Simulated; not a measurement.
# Mg_V (0) in a 36-atom cell of MgV2O6 (C2/m), part 2 of 2

One charge state (0) of a antisite in MgV2O6 (C2/m), run in a cell of 36 host atoms with 1 V taken out and 1 Mg put in.

Plane-wave PAW DFT, PBEsol; relaxation and single points of a defect supercell.

So far: The starting structure; Geometry, PBEsol.

## Step 3: Levels and charges at this geometry

Level of this step: plane-wave PAW DFT, PBEsol; single point of a neutral defect supercell on the structure relaxed with PBEsol.

Defect states can disperse in a cell of this size, so the energy is taken again at a 2×2×2 shifted mesh, on the relaxed structure. This run also reports how far each state near the gap is spread, and the spin density at the nuclei.

The sampling is now a 2×2×2 shifted mesh.

q0_M1.point/input.yaml

```yaml
crystal:
  checkpoint: "../q0_M1.relax.run"
  host: checkpoint
basis:
  ecutwfc: 420
  xc_grid: 2
hamiltonian:
  xc: pbesol
kpoints:
  mp_grid: { grid: [2, 2, 2], shift: [0.5, 0.5, 0.5] }
magnetization:
  spin_polarized: true
  initial_magnetization: 1
  spin_locking: { lock_magnetization: hard }
scf:
  occupations: { method: fermi_dirac, width: 0.01 }
  max_iter: 80
output:
  forces: true
  eigenvalues: true
  charged_corrections:
    epsilon: [[3.48, 0.0, 0.09], [0.0, 4.84, 0.0], [0.09, 0.0, 3.99]]
    static_epsilon: [[8.33, 0.0, 2.99], [0.0, 16.29, 0.0], [2.99, 0.0, 10.77]]
    defect_position: [0.522366, 0.301021, 0.477634]
  eigenstates: { localisation: true }
  populations: true
  efg: {}
checkpoint:
  read: "../q0_M1.relax.run"
  write: "../q0_M1.point.run"
  compress: false
  write_wavefunctions: false
  write_every: 100000
```

The run is started by

```console
dft run input.yaml --threads 2 --pin off --max-ram 3768MiB --backend cpu --events-out ev --progress --plain --runs-dir out
```

Numbers of over 12 decimals in the logs are rounded to 6 here.

Log:

```text
[...]
crystal.checkpoint: the structure is that of <dir>, a `relax` run, at its step 14: its result, under pbesol at a charge of 0 e; 36 atoms read, 0 with a starting moment; crystal.structure_sha256 for this input is
[...]
Crystal: 36 atoms, lattice volume = 473.370 Å³
Basis set: ecut = 420 eV, 9227 PW (Γ), exchange–correlation on 108×160×144 points (8 copies of the dense FFT grid, shifted against one another)
Bands: 179, of which v1, the nominal top of the filled ones, is band 143 counted from 1 (142 counted from 0)
Symmetry: 1 space group operations
[...]
k-points: 4 of 8 (time reversal used)
[...]
Stability of the state it starts from, as read at its close in the collinear treatment: not read negative (Ritz values of 1 − χ₀K, real part plus size of imaginary part, from 0.89 to 1.0, by its mixing steps under no symmetry); [...]
Starting moments: Σ|m| = 1 μB on 36 of 36 sites; this step starts from the density that it was given
[...]
iter 1 solved again at ethr=4.61e-5 eV; its pass at ethr=3.10e-3 eV (dr2=1.31e-1 eV) is discarded
[...]
SCF iter  14: F=-43238.453228 eV  HF=-43238.453228 eV  |F-HF|=1.16e-8  |Δ(HF+E_count)|=   7.80e-8  Δρ=1.51e-6 (↑1.51e-6 ↓1.33e-6)  dr2=3.88e-8  dr2_m=1.52e-9  M=1.000 μB ∫|m|=3.140 μB  ethr=3.51e-11  ⟨swp⟩=2.0  Hψ=3800  notcnv=0
SCF 1 converged in 14 iterations: F = -43238.453228 eV  dr2 = 3.88e-8
[...]
SCF converged after 14 iterations
[...]
Magnetization: 1.0000 μB (143.0000 up, 142.0000 down)
Absolute magnetization: 3.1476 μB (∫|ρ↑−ρ↓|, with the PAW one-centre terms)
[...]
Per-site moments (μB) at R_I (Å): [(-0.00145619, 0.828382), (-0.00226344, 0.815932), (-0.000901061, 0.822377), [... 33 left out ...]
Free energy (F): -43238.453228 eV
[...]
Internal energy: -43238.453228 eV  (E = F + TS)
E sigma→0 (E₀):  -43238.453228 eV
Fermi energy:    4.093866 (↑ 3.943302, ↓ 4.262229) eV
[...]
--- Forces (eV/Å), atoms counted from 1 ---
  atom   1  Mg    -0.00960116    -0.00738550     0.01466878
  atom   2  Mg    -0.02906419     0.00098514     0.01164822
  [... 3 atoms left out ...]
  atom   6  V      0.03393809     0.00048009    -0.14621082
  atom   7  Mg     0.01874646    -0.00337735     0.01321696
  [... 1 atom left out ...]
  atom   9  V     -0.20353414     0.17260781     0.18785778
  [... 2 atoms left out ...]
  atom  12  V     -0.19155479    -0.17773968     0.19257039
  atom  13  O      0.00518970    -0.09470892     0.01190658
  [... 2 atoms left out ...]
  atom  16  O      0.00261517     0.10148680     0.01503958
  [... 2 atoms left out ...]
  atom  19  O      0.12341067     0.00485063    -0.29942957
  [... 7 atoms left out ...]
  atom  27  O      0.06821097    -0.00042226     0.03048977
  [... 2 atoms left out ...]
  atom  30  O     -0.09985083     0.00011129    -0.05172387
  [... 6 atoms left out ...]
  max |Σ_I F_I| component: 7.18e-5 eV/Å
--- PAW observables at the nuclei: V_zz in 10²¹ V/m², potentials from the cell's mean, atoms counted from 1 ---
  [... 2 lines on atoms farther from the defect left out ...]
  atom   2  Mg V_zz =    -2.577853   η = 0.5844   by run symmetry: allowed
            electrostatic potential = -1100.325951 V   contact ρ = 7761.319096 e/Å³   contact ρ_s (e/Å³): all electrons -0.145851, valence -0.143650
  [... 6 lines on atoms farther from the defect left out ...]
  atom   6  V  V_zz =    +4.161361   η = 0.5050   by run symmetry: allowed
[...]
atom   7  Mg V_zz =    -0.915040   η = 0.1787   by run symmetry: allowed
[...]
atom   9  V  V_zz =    -3.342601   η = 0.6081   by run symmetry: allowed
[...]
atom  12  V  V_zz =    -3.334301   η = 0.6082   by run symmetry: allowed
[...]
atom  13  O  V_zz =    -4.639212   η = 0.4205   by run symmetry: allowed
[...]
atom  16  O  V_zz =    -4.623808   η = 0.4174   by run symmetry: allowed
[...]
atom  19  O  V_zz =    +4.751056   η = 0.3814   by run symmetry: allowed
[...]
atom  27  O  V_zz =   +18.955850   η = 0.0933   by run symmetry: allowed
[...]
atom  30  O  V_zz =   +22.870019   η = 0.1311   by run symmetry: allowed
[...]
--- Band table (eV; the first three rows and the last of 8) ---
[...]
[... further k-points left out ...]
--- Löwdin populations: 36 sites ---
  site symbol       q [e]    m [muB]
     0     Mg      8.3961    -0.0034
     1     Mg      8.3933    -0.0045
  [... 3 atoms left out ...]
     5      V     11.6494     0.0293
     6     Mg      8.3853    -0.0091
  [... 1 atom left out ...]
     8      V     11.6414     0.0437
  [... 2 atoms left out ...]
    11      V     11.6413     0.0442
    12      O      6.7687    -0.1087
  [... 2 atoms left out ...]
    15      O      6.7684    -0.1096
  [... 2 atoms left out ...]
    18      O      6.7429     0.0004
  [... 7 atoms left out ...]
    26      O      6.8789     0.7433
  [... 2 atoms left out ...]
    29      O      6.6808     1.0884
  [... 6 atoms left out ...]
  spilling = 0.004117 (of n_electrons = 285.000000)
```

The job ended after 1.9 min (2 threads of Arm Neoverse V1, shared host; peak memory 1.5 GiB; 3.8 min of CPU time).

Under PBEsol at a 2×2×2 shifted mesh the largest force component on this structure is 0.43 eV/Å, so it isn't at rest in these settings.

From eigenstates.tsv, first k-point; energies on the run's zero. The participation number counts the atoms that a state is spread over, of 36; bands count from 0.

| spin | band | energy (eV) | occupation | participation | largest share on | share |
| --- | --- | --- | --- | --- | --- | --- |
| down | 136 | 3.397 | 1.00 | 12.3 | O27 | 0.23 |
| down | 137 | 3.475 | 1.00 | 19.6 | O31 | 0.12 |
| down | 138 | 3.514 | 1.00 | 13.8 | O27 | 0.19 |
| down | 139 | 3.583 | 1.00 | 19.2 | O27 | 0.12 |
| down | 140 | 3.636 | 1.00 | 11.0 | O31 | 0.20 |
| down | 141 | 3.950 | 1.00 | 2.4 | O30 | 0.62 |
| down | 142 | 4.565 | 0.00 | 2.1 | O27 | 0.67 |
| down | 143 | 4.704 | 0.00 | 1.4 | O30 | 0.84 |
| down | 144 | 6.480 | 0.00 | 6.7 | V12 | 0.28 |
| down | 145 | 6.507 | 0.00 | 9.8 | V8 | 0.17 |
| down | 146 | 6.632 | 0.00 | 6.3 | V12 | 0.28 |
| up | 137 | 3.294 | 1.00 | 19.5 | O28 | 0.09 |
| up | 138 | 3.379 | 1.00 | 16.0 | O36 | 0.15 |
| up | 139 | 3.435 | 1.00 | 20.4 | O34 | 0.09 |
| up | 140 | 3.532 | 1.00 | 18.8 | O25 | 0.10 |
| up | 141 | 3.559 | 1.00 | 19.1 | O35 | 0.09 |
| up | 142 | 3.650 | 1.00 | 8.4 | O31 | 0.22 |
| up | 143 | 4.225 | 0.00 | 4.5 | O18 | 0.42 |
| up | 144 | 6.491 | 0.00 | 9.2 | V5 | 0.19 |
| up | 145 | 6.511 | 0.00 | 6.0 | V9 | 0.33 |
| up | 146 | 6.637 | 0.00 | 6.6 | V12 | 0.27 |
| up | 147 | 6.679 | 0.00 | 9.3 | V11 | 0.22 |

Under PBEsol at the first k-point of a 2×2×2 shifted mesh, the highest filled state is spin down, spread over 2 of 36 atoms, and the lowest empty one, 0.27 eV above it, is spin up, spread over 4 of 36 atoms.

Valence electrons by atom (Löwdin), nearest atoms first, with the excess over far atoms of the same element, which can also hold differences between inequivalent host sites (the log counts sites from 0):

| atom | distance from the centre (Å) | electrons | excess |
| --- | --- | --- | --- |
| Mg7 | 0.18 | 8.385 | -0.007 |
| O30 | 1.86 | 6.681 | 0.025 |
| O27 | 1.86 | 6.879 | 0.224 |
| O13 | 2.08 | 6.769 | 0.113 |
| O16 | 2.08 | 6.768 | 0.113 |
| O19 | 2.25 | 6.743 | 0.088 |
| V9 | 3.22 | 11.641 | -0.002 |
| V12 | 3.22 | 11.641 | -0.002 |

The largest moments in the atoms' spheres: O30 0.88, O27 0.59, O18 -0.44, O16 -0.09, O13 -0.09, O36 -0.08 μB.

## Step 4: Outcome

```yaml
charge: 0
total_moment: 1.00 μB, locked in the input
energy_gained_in_the_first_finished_relaxation_of_this_state_as_set_up: 4.10 eV, from the randomly displaced start
largest_displacement_from_the_ideal_sites: 0.40 Å
neighbours_of_mg7: O 1.95, O 1.96, O 2.02, O 2.02, O 2.08, V 3.07, V 3.07 Å
move_of_mg7_off_its_site: 0.17 Å
highest_filled_state_at_the_first_k_point: spin down, spread over 2 of 36 atoms
lowest_empty_state_at_the_first_k_point: 0.27 eV above it, spin up, spread over 4 of 36 atoms
largest_moment_in_an_atom_s_sphere: 0.88 μB on O30
```

In words: At charge 0 the cell relaxes by 4.10 eV from its start (a figure that depends in part on that start) in its first finished relaxation; after the last one (PBEsol) atoms stand up to 0.40 Å from the ideal sites; at the first k-point the highest filled state is spread over 2 of 36 atoms and the lowest empty one lies 0.27 eV above it. The energy fell by 4.102 eV from the randomly displaced start; against the sites as typed, O18 ends farthest off, by 0.40 Å, once the mean shift is taken out. Limits: the images are only 6.9 Å apart; PBEsol makes the gap too small and tends to spread out bound carriers; force components of up to 0.43 eV/Å remain in a run at the final settings.

[Logs are printed without paths, hosts, clocks, repeated set-up lines and the standing remarks that a program may print on its own settings, such as how far it seeks lower states.]

[Hosts, paths, dates, database ids (printed as entryN), source tags and the programs' standing remarks are cut or masked in the printed files.]

[A defect's name tells the site on which it was built; relaxed atoms can leave that site.]

[For some hosts the program warned that the k-mesh of the response run may be too coarse for force constants and the static dielectric constant; such warnings are not shown here.]
